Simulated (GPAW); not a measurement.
Computed results, one entry a study.

```xyz
20
Lattice="3.860 3.860 3.860 -3.860 3.860 -3.860 -3.860 -3.860 3.860" Properties=species:S:1:pos:R:3 pbc="T T T" subject="Core-hole calculation of the K K edge in K on a Na site in NaWO3" method="X-ray absorption from dipole matrix elements to empty bands, plane-wave PAW PBE (and 2 further levels or steps)" program="GPAW 26.7.0" settings_of_one_run="absorber element K, edge K, core hole XCH, cutoff 450 eV, 4×4×4 k-mesh, smearing width 0.1 eV, charge keyword -1 e, hole distance 6.686 Å, k mesh spectrum 5×5×5, empty bands 129, core width tabulated 0.74 eV" cost="7 runs, 14 min in all on 4 MPI ranks of Arm Neoverse V2, shared host (the runs of this entry)" notes="The database entry behind the starting cell is an old determination (1949). The mesh is coarse (0.23 Å⁻¹ between points), so small maxima may be mesh ripples." absorber_and_edge="K K, atom 5 of the ground-state input (counted from 1)" surroundings="12 O at 2.75 Å (cuboctahedral; the defect atom itself)" highest_intensity_below_24_ev="9.7 eV above the zero, height 2.65" photon_energy_of_the_zero_with_the_added_terms="3602.4 eV (raw 3622.3 eV; uncertain by a few eV)"
W     1.930    1.930    1.930
W    -1.930    1.930    1.930
W    -1.930   -1.930    1.930
W    -1.930    1.930   -1.930
K     0.000    0.000    0.000
Na   -3.860    0.000    0.000
Na    0.000    0.000    3.860
Na    0.000    3.860    0.000
O    -1.916    3.860   -1.916
O    -1.944    0.000    1.944
O    -1.916    3.860    1.916
O     1.916    3.860    1.916
O     0.000    1.944    1.944
O    -3.860    1.916    1.916
O    -3.860   -1.916    1.916
O    -3.860    1.916   -1.916
O    -1.916   -1.916    3.860
O    -1.944    1.944    0.000
O     1.916    1.916    3.860
O    -1.916    1.916    3.860
```

[Logs are printed without paths, hosts, clocks, repeated set-up lines and the standing remarks that a program may print on its own settings, such as how far it seeks lower states.]

[Hosts, paths, dates, database ids (printed as entryN), source tags and the programs' standing remarks are cut or masked in the printed files.]

[Lists of maxima count a maximum above −3 eV only where it reaches 4 % of the highest in the window and stands out from its surroundings by 2 % of it (1.5 % where it reaches 55 %); shoulders and weaker maxima are passed over, and of the rest the first, up to two pre-edge ones and the few strongest are named.]
